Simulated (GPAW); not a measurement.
**Cs2O (R-3m): one start, several treatments of the self-energy**

Aim: compare treatments of exchange, screening and correlation for the gap of Cs2O (R-3m).

Main program and level: GPAW 26.7.0; LDA and many-body steps on it, plane waves.

## Step 1: The structure

The structure is trigonal, space group R-3m (No. 166). Conventional cell: a = 4.256 Å, b = 4.256 Å, c = 18.990 Å, α = 90.00°, β = 90.00°, γ = 120.00°. Cs has 3 O at 2.86 Å nearest. Nearest to O lie 6 Cs at 2.86 Å. Farther neighbours and most contacts between anions are not listed.

Structure file:

```cif
data_structure
_symmetry_space_group_name_H-M 'P 1'
_symmetry_Int_Tables_number 1
_cell_length_a 6.7902
_cell_length_b 6.7902
_cell_length_c 6.7902
_cell_angle_alpha 36.528
_cell_angle_beta 36.528
_cell_angle_gamma 36.528
_cell_volume 99.30
loop_
_atom_site_label
_atom_site_type_symbol
_atom_site_fract_x
_atom_site_fract_y
_atom_site_fract_z
_atom_site_occupancy
Cs1 Cs 0.25600 0.25600 0.25600 1
Cs2 Cs 0.74400 0.74400 0.74400 1
O3 O 0.00000 0.00000 0.00000 1
```

The cell and positions come from the Crystallography Open Database and are kept as given unless a step says otherwise. Spin-orbit coupling is left out unless a step names it.

## Step 2: Empty states on the mesh, 4×4×4 mesh, 89 bands

This step: GPAW 26.7.0; DFT, LDA, plane waves, PAW.

The sums over transitions need many empty states on a uniform mesh; this step solves for them.

File run.py:

```python
import json
import numpy as np
from gpaw.mpi import world
from gpaw import GPAW

calc = GPAW('gs.gpw').fixed_density(kpts={'size': (4, 4, 4), 'gamma': True},
    nbands=103,
    convergence={'bands': 89},
    txt='nscf.txt')
calc.write('full.gpw', mode='all')
res = {}
kpts = calc.get_ibz_k_points()
res['kpts'] = kpts
res['eigenvalues'] = [calc.get_eigenvalues(kpt=k) for k in range(len(kpts))]
res['n_electrons'] = calc.get_number_of_electrons()

if world.rank == 0:
    with open('result.json', 'w') as f:
        json.dump(res, f, default=lambda x: x.tolist())
```

Launch:

```
$ mpirun -n 4 gpaw python run.py
```

Numbers of over 12 decimals in the logs are rounded to 6 here.

The program printed:

```text
Diagonalizing LCAO Hamiltonian
Converting LCAO to pw mode
convergence criteria:
- Maximum integral of absolute [eigenst]ate change: 4e-08 eV^2 / valence electron
maximum number of iterations: 100

SCF iterations
|iter     |     time |      energy | eigst |  dens |
|iter:   1|  |             | +4.11 |       |
|iter:   2|  |             | +2.86 |       |
|iter:   3|  |             | +1.74 |       |
[...]
|iter:  12|  |             | -6.77 |       |
|iter:  13|  |             | -7.34 |       |
|iter:  14|  |             | -7.77c|       |
SCF steps: 14
  __  _  _
 | _ |_)|_||  |
 |__||  | ||/\| - 26.7.0

Input parameters:
  mode=PW(ecut=600.0),
  convergence={'bands': 89},
  gpts=array([40, 40, 40]),
  kpts=MonkhorstPack(size=(4, 4, 4), gamma=True),
  maxiter=100,
  nbands=103,
  occupations=Occupations(name='fermi-dirac', width=0.001, fixmagmom=False),
  parallel={},
  xc=XC(name='LDA')
# Writing to full.gpw (mode='all')
  [... matrices ...]

timing:  # [seconds]
  Total: 0.051  # ━━━━━━━━━━━━━━━━━━━━━━━━━━━━━━━━━━━━━━━━━━━━━━━━━━━━━━━━━━━
```

The job ended after 62 s (4 MPI ranks of Arm Neoverse V1, shared host; peak memory 1.1 GiB).

This step gave:

```
gap                                                           : 0.9453 eV
k of the valence top                                          : 0.5, 0, 0
k of the conduction bottom                                    : 0, 0, 0
least direct gap                                              : 1.576 eV
k points computed                                             : 13
lowest point of the top converged band, above the valence top : 39.95 eV
```

On this mesh the gap is 0.945 eV.

## Step 3: G0W0, Godby-Needs plasmon pole

Now the one-shot GW correction: screening in the RPA, then the self-energy of the levels asked for.

This step: G0W0 with a vertex from the rALDA kernel on LDA, plane waves, PAW.

File run.py:

```python
import json
import numpy as np
from gpaw.mpi import world
from gpaw.response.g0w0 import G0W0

gw = G0W0('full.gpw',
    filename='gw',
    kpts=[0, 6],
    bands=(10, 14),
    ecut=50,
    nbands=79,
    integrate_gamma='WS',
    ppa=True,
    xc='rALDA',
    fxc_mode=None,
    fxc_modes=['GWP', 'GWS', 'GWG'],
    do_GW_too=True)
gw.calculate()
res = {mode: {k: v for k, v in r.items() if k != 'sigma_eskwn'}
       for mode, r in gw.all_results.items()}

if world.rank == 0:
    with open('result.json', 'w') as f:
        json.dump(res, f, default=lambda x: x.tolist())
```

Launch:

```
$ mpirun -n 4 gpaw python run.py
```

The program printed:

```text
Using integrator: PointIntegrator
FrequencyGridDescriptor(from 0.000+0.000j to 0.000+27.211j eV, 2 points)
Nonperiodic BCs:  [False False False]
Using integrator: PointIntegrator
FrequencyGridDescriptor(from 0.000+0.000j to 0.000+27.211j eV, 2 points)
Nonperiodic BCs:  [False False False]
  ___  _ _ _
 |   || | | |
 | | || | | |
 |__ ||_____|
 |___|

BZ k-points: Symmetries present (total): 12

  [... matrices ...]
64 k-points: 4 x 4 x 4 Monkhorst-Pack grid + [1/8,1/8,1/8]
13 k-points in the irreducible part of the Brillouin zone
       k-points in crystal coordinates                weights
   0:     0.00000000    0.00000000    0.00000000          1/64
   1:     0.25000000    0.00000000   -0.25000000          6/64
   2:     0.25000000    0.00000000    0.00000000          6/64
   3:     0.25000000    0.25000000   -0.25000000          6/64
   4:     0.25000000    0.25000000    0.00000000          6/64
   5:     0.25000000    0.25000000    0.25000000          2/64
   6:     0.50000000    0.00000000    0.00000000          3/64
   7:     0.50000000    0.25000000   -0.25000000          6/64
   8:     0.50000000    0.25000000    0.00000000         12/64
   9:     0.50000000    0.25000000    0.25000000          6/64
          ...
  12:     0.50000000    0.50000000    0.50000000          1/64

Distributing spins, k-points and bands (1 x 2 x 4) over 4 processes
Number of blocks: 1

Quasi particle states:
k-points (IBZ indices): [0, 6]
Band range: (10, 14)
  [... matrices ...]
Computational parameters:
Plane wave cut-off: 50 eV
Number of bands: 79
Coulomb cutoff: None
Broadening: 0.1 eV

fxc modes: GW, GWG, GWP, GWS
Kernel: rALDA
Using Godby-Needs plasmon-pole approximation:
  Fitting energy: i*E0, E0 = 1.000 Hartree
Summing all q:

Calculating screened Coulomb potential
No Coulomb truncation
FrequencyGridDescriptor(from 0.000+0.000j to 0.000+27.211j eV, 2 points)
Removing empty qpoint cache files...

Calculating chi0 body with:
    Ground state adapter containing:
    Number of spins: 1
    Number of kpoints: 64
    Number of irreducible kpoints: 13
    Number of completely occupied states: 12
    Number of partially occupied states: 12
    Occupied states memory: 11.71875 M / cpu

    Linear response parametrization:
    q_c: [0.0, 0.0, 0.0]
    Number of frequency points: 2
    Planewave cutoff: 50.0
    Number of bands: 79
    Number of planewaves: 85
    Broadening (eta): 1e-06
    comm.size: 4
    kncomm.size: 4
    blockcomm.size: 1

    Memory estimate of potentially large arrays:
        chi0_wGG: 0.220490 M / cpu
Integrating chi0 body.

Symmetries of q_c:
    Direct symmetries (Uq -> q): 12
    Indirect symmetries (TUq -> q): 0
In total 12 allowed symmetries.

  [... matrices ...]
13 groups of equivalent kpoints. 79.6875% reduction.

Integral kind: response function
Integrating chi0 head and wings.

Symmetries of q_c:
    Direct symmetries (Uq -> q): 12
    Indirect symmetries (TUq -> q): 0
In total 12 allowed symmetries.

  [... matrices ...]
13 groups of equivalent kpoints. 79.6875% reduction.

Integral kind: response function wings
Calculating rALDA kernel at 50.0 eV cutoff
q point 0 complete
q point 1 complete
q point 2 complete
q point 3 complete
q point 4 complete
q point 5 complete
[...]
q point 10 complete
q point 11 complete
q point 12 complete

Calculating chi0 body with:
[... the further q-points ...]

Results:
f:      Occupation numbers
eps:     KS-eigenvalues [eV]
vxc:     KS vxc [eV]
exx:     Exact exchange [eV]
sigma:   Self-energies [eV]
dsigma:  Self-energy derivatives
Z:       Renormalization factors
qp:      QP-energies [eV]

k-point 0 (0): (0.000, 0.000, 0.000)                GWP
band       f     eps     vxc     exx   sigma  dsigma       Z      qp
                                                                  GWP
  10   1.000   4.502 -17.801 -22.489   4.905  -0.397   0.716   4.658
  11   1.000   4.502 -17.801 -22.489   4.905  -0.397   0.716   4.658
  12   0.000   6.078  -8.881  -4.831  -3.367  -0.201   0.833   6.647
  13   0.000   8.677 -12.075  -8.025  -2.761  -0.254   0.798   9.705
                                                                  GWS
  10   1.000   4.502 -17.801 -22.489   4.474  -0.329   0.753   4.341
  11   1.000   4.502 -17.801 -22.489   4.474  -0.329   0.753   4.341
[...]
GWG
[...]
GW
[...]
k-point 1 (6): (0.500, 0.000, 0.000)                GWP
band       f     eps     vxc     exx   sigma  dsigma       Z      qp
                                                                  GWP
[...]
GWS
[...]
GWG
[...]
GW
[...]
11   1.000   5.133 -19.029 -23.433   4.472  -0.342   0.745   5.183
  12   0.000   8.026  -9.709  -5.662  -3.055  -0.202   0.832   8.852
  13   0.000   8.347  -9.430  -4.841  -3.415  -0.196   0.836   9.329
```

It took 24 min on 4 MPI ranks; peak memory 7.9 GiB; 1.6 h of CPU time.

This step gave:

- gap with the vertex in the polarisability: 1.257 eV
- gap with the vertex in the self-energy: 2.244 eV
- gap with the vertex in both: 1.949 eV
- G0W0 gap on the points computed: 1.620 eV
- least direct G0W0 gap on the computed points: 2.355 eV
- Z at the valence top: 0.7449
- Z at the conduction bottom: 0.8417
- starting gap on the mesh: 0.9453 eV
- k of the valence top: 0.5, 0, 0
- k of the conduction bottom: 0, 0, 0

The gap on the mesh goes from 0.95 eV to 1.62 eV, a correction of +0.67 eV.

## Step 4: G0W0 with rALDA vertex

Edit run.py of step 3 so:

```diff
@@ -9,4 +9,4 @@
     bands=(10, 14),
-    ecut=50,
-    nbands=79,
+    ecut=30,
+    nbands=37,
     integrate_gamma='WS',
@@ -14,5 +14,3 @@
     xc='rALDA',
-    fxc_mode=None,
-    fxc_modes=['GWP', 'GWS', 'GWG'],
-    do_GW_too=True)
+    fxc_mode='GWG')
 gw.calculate()
```

Launch:

```
$ mpirun -n 4 gpaw python run.py
```

The program printed:

```text
Using integrator: PointIntegrator
FrequencyGridDescriptor(from 0.000+0.000j to 0.000+27.211j eV, 2 points)
Nonperiodic BCs:  [False False False]
Using integrator: PointIntegrator
FrequencyGridDescriptor(from 0.000+0.000j to 0.000+27.211j eV, 2 points)
Nonperiodic BCs:  [False False False]
  ___  _ _ _
 |   || | | |
 | | || | | |
 |__ ||_____|
 |___|

BZ k-points: Symmetries present (total): 12

  [... matrices ...]
64 k-points: 4 x 4 x 4 Monkhorst-Pack grid + [1/8,1/8,1/8]
13 k-points in the irreducible part of the Brillouin zone
       k-points in crystal coordinates                weights
   0:     0.00000000    0.00000000    0.00000000          1/64
   1:     0.25000000    0.00000000   -0.25000000          6/64
   2:     0.25000000    0.00000000    0.00000000          6/64
[...]
9:     0.50000000    0.25000000    0.25000000          6/64
          ...
  12:     0.50000000    0.50000000    0.50000000          1/64

Distributing spins, k-points and bands (1 x 2 x 4) over 4 processes
Number of blocks: 1

Quasi particle states:
k-points (IBZ indices): [0, 6]
Band range: (10, 14)
  [... matrices ...]
Computational parameters:
Plane wave cut-off: 30 eV
Number of bands: 37
Coulomb cutoff: None
Broadening: 0.1 eV

fxc modes: GWG
Kernel: rALDA
Using Godby-Needs plasmon-pole approximation:
  Fitting energy: i*E0, E0 = 1.000 Hartree
Summing all q:

Calculating screened Coulomb potential
No Coulomb truncation
FrequencyGridDescriptor(from 0.000+0.000j to 0.000+27.211j eV, 2 points)
Removing empty qpoint cache files...

Calculating chi0 body with:
    Ground state adapter containing:
    Number of spins: 1
    Number of kpoints: 64
    Number of irreducible kpoints: 13
    Number of completely occupied states: 12
    Number of partially occupied states: 12
    Occupied states memory: 11.71875 M / cpu

    Linear response parametrization:
    q_c: [0.0, 0.0, 0.0]
    Number of frequency points: 2
    Planewave cutoff: 30.0
    Number of bands: 37
    Number of planewaves: 29
    Broadening (eta): 1e-06
    comm.size: 4
    kncomm.size: 4
    blockcomm.size: 1

    Memory estimate of potentially large arrays:
        chi0_wGG: 0.025665 M / cpu
Integrating chi0 body.

Symmetries of q_c:
    Direct symmetries (Uq -> q): 12
    Indirect symmetries (TUq -> q): 0
In total 12 allowed symmetries.

  [... matrices ...]
13 groups of equivalent kpoints. 79.6875% reduction.

Integral kind: response function
Integrating chi0 head and wings.

Symmetries of q_c:
    Direct symmetries (Uq -> q): 12
    Indirect symmetries (TUq -> q): 0
In total 12 allowed symmetries.

  [... matrices ...]
13 groups of equivalent kpoints. 79.6875% reduction.

Integral kind: response function wings
Calculating rALDA kernel at 30.0 eV cutoff
q point 0 complete
q point 1 complete
q point 2 complete
[...]
q point 11 complete
q point 12 complete

Calculating chi0 body with:
[... the further q-points ...]

Results:
f:      Occupation numbers
eps:     KS-eigenvalues [eV]
vxc:     KS vxc [eV]
exx:     Exact exchange [eV]
sigma:   Self-energies [eV]
dsigma:  Self-energy derivatives
Z:       Renormalization factors
qp:      QP-energies [eV]

k-point 0 (0): (0.000, 0.000, 0.000)                GWG
band       f     eps     vxc     exx   sigma  dsigma       Z      qp
                                                                  GWG
  10   1.000   4.502 -17.801 -22.489   4.732  -0.369   0.730   4.535
  11   1.000   4.502 -17.801 -22.489   4.732  -0.369   0.730   4.535
  12   0.000   6.078  -8.881  -4.831  -2.567  -0.168   0.856   7.348
[...]
k-point 1 (6): (0.500, 0.000, 0.000)                GWG
band       f     eps     vxc     exx   sigma  dsigma       Z      qp
                                                                  GWG
[...]
12   0.000   8.026  -9.709  -5.662  -2.442  -0.180   0.847   9.387
  13   0.000   8.347  -9.430  -4.841  -2.758  -0.177   0.850   9.903
```

Elapsed: 2.4 min, on 4 MPI ranks; peak memory 3.9 GiB.

Numbers from this step:

```
quasiparticle gap on the points computed              : 2.121 eV
least direct quasiparticle gap on the computed points : 2.814 eV
Z at the valence top                                  : 0.7413
Z at the conduction bottom                            : 0.8564
starting gap on the mesh                              : 0.9453 eV
k of the valence top                                  : 0.5, 0, 0
k of the conduction bottom                            : 0, 0, 0
```

Against G0W0 in GPAW (4×4×4 mesh, 79 bands, screening to 50 eV, Godby-Needs plasmon pole), the gap moves by +0.501 eV.

## Step 5: The runs together

Times are wall times on 4 MPI ranks of Arm Neoverse V1, shared host, good to a factor of about two.

```csv
run,mesh,bands,screening cutoff (eV),DFT gap (eV),gap on the mesh (eV),direct (eV),time
"G0W0, Godby-Needs plasmon pole",4×4×4,79,50,0.945,1.620,2.355,24 min
G0W0 with rALDA vertex,4×4×4,37,30,0.945,2.121,2.814,2.4 min
```

## Step 6: Results

```
G0W0, Godby-Needs plasmon pole : 1.620 eV
G0W0 with rALDA vertex         : 2.121 eV
known limits                   : not at the basis limit; no spin-orbit coupling
```

**Reading.** G0W0 with rALDA vertex: +0.501 eV against G0W0, Godby-Needs plasmon pole, at other bands or cutoff, so not like for like. With the rALDA kernel as a vertex the gap is 1.26 eV (in the polarisability), 2.24 eV (in the self-energy) and 1.95 eV (in both), against 1.62 eV without. Bands and cutoff are finite, so the gap is not at the basis limit. The miss can reach some tenths of an eV and take either sign; the mesh is an error of its own. These stock PAW sets were not made for GW. In the G0W0 runs levels were corrected at 2 k points alone, so a gap called «on the mesh» is the least over those, and an edge elsewhere would be missed. Mesh or cutoff lie under what a gap needs, so these runs test behaviour and cost; their gaps are not to be quoted. The many-body steps are scalar-relativistic: spin-orbit coupling is not in them.

[Paths, hosts, dates, memory and timing lines, banners, echoed tables and standing remarks are left out of the program output.]

[Logs are printed without paths, hosts, clocks, repeated set-up lines and the standing remarks that a program may print on its own settings, such as how far it seeks lower states.]

[Runs of the session that timed out or met a known fault of the program may be left out.]

[Hosts, paths, dates, database ids (printed as entryN), source tags and the programs' standing remarks are cut or masked in the printed files.]
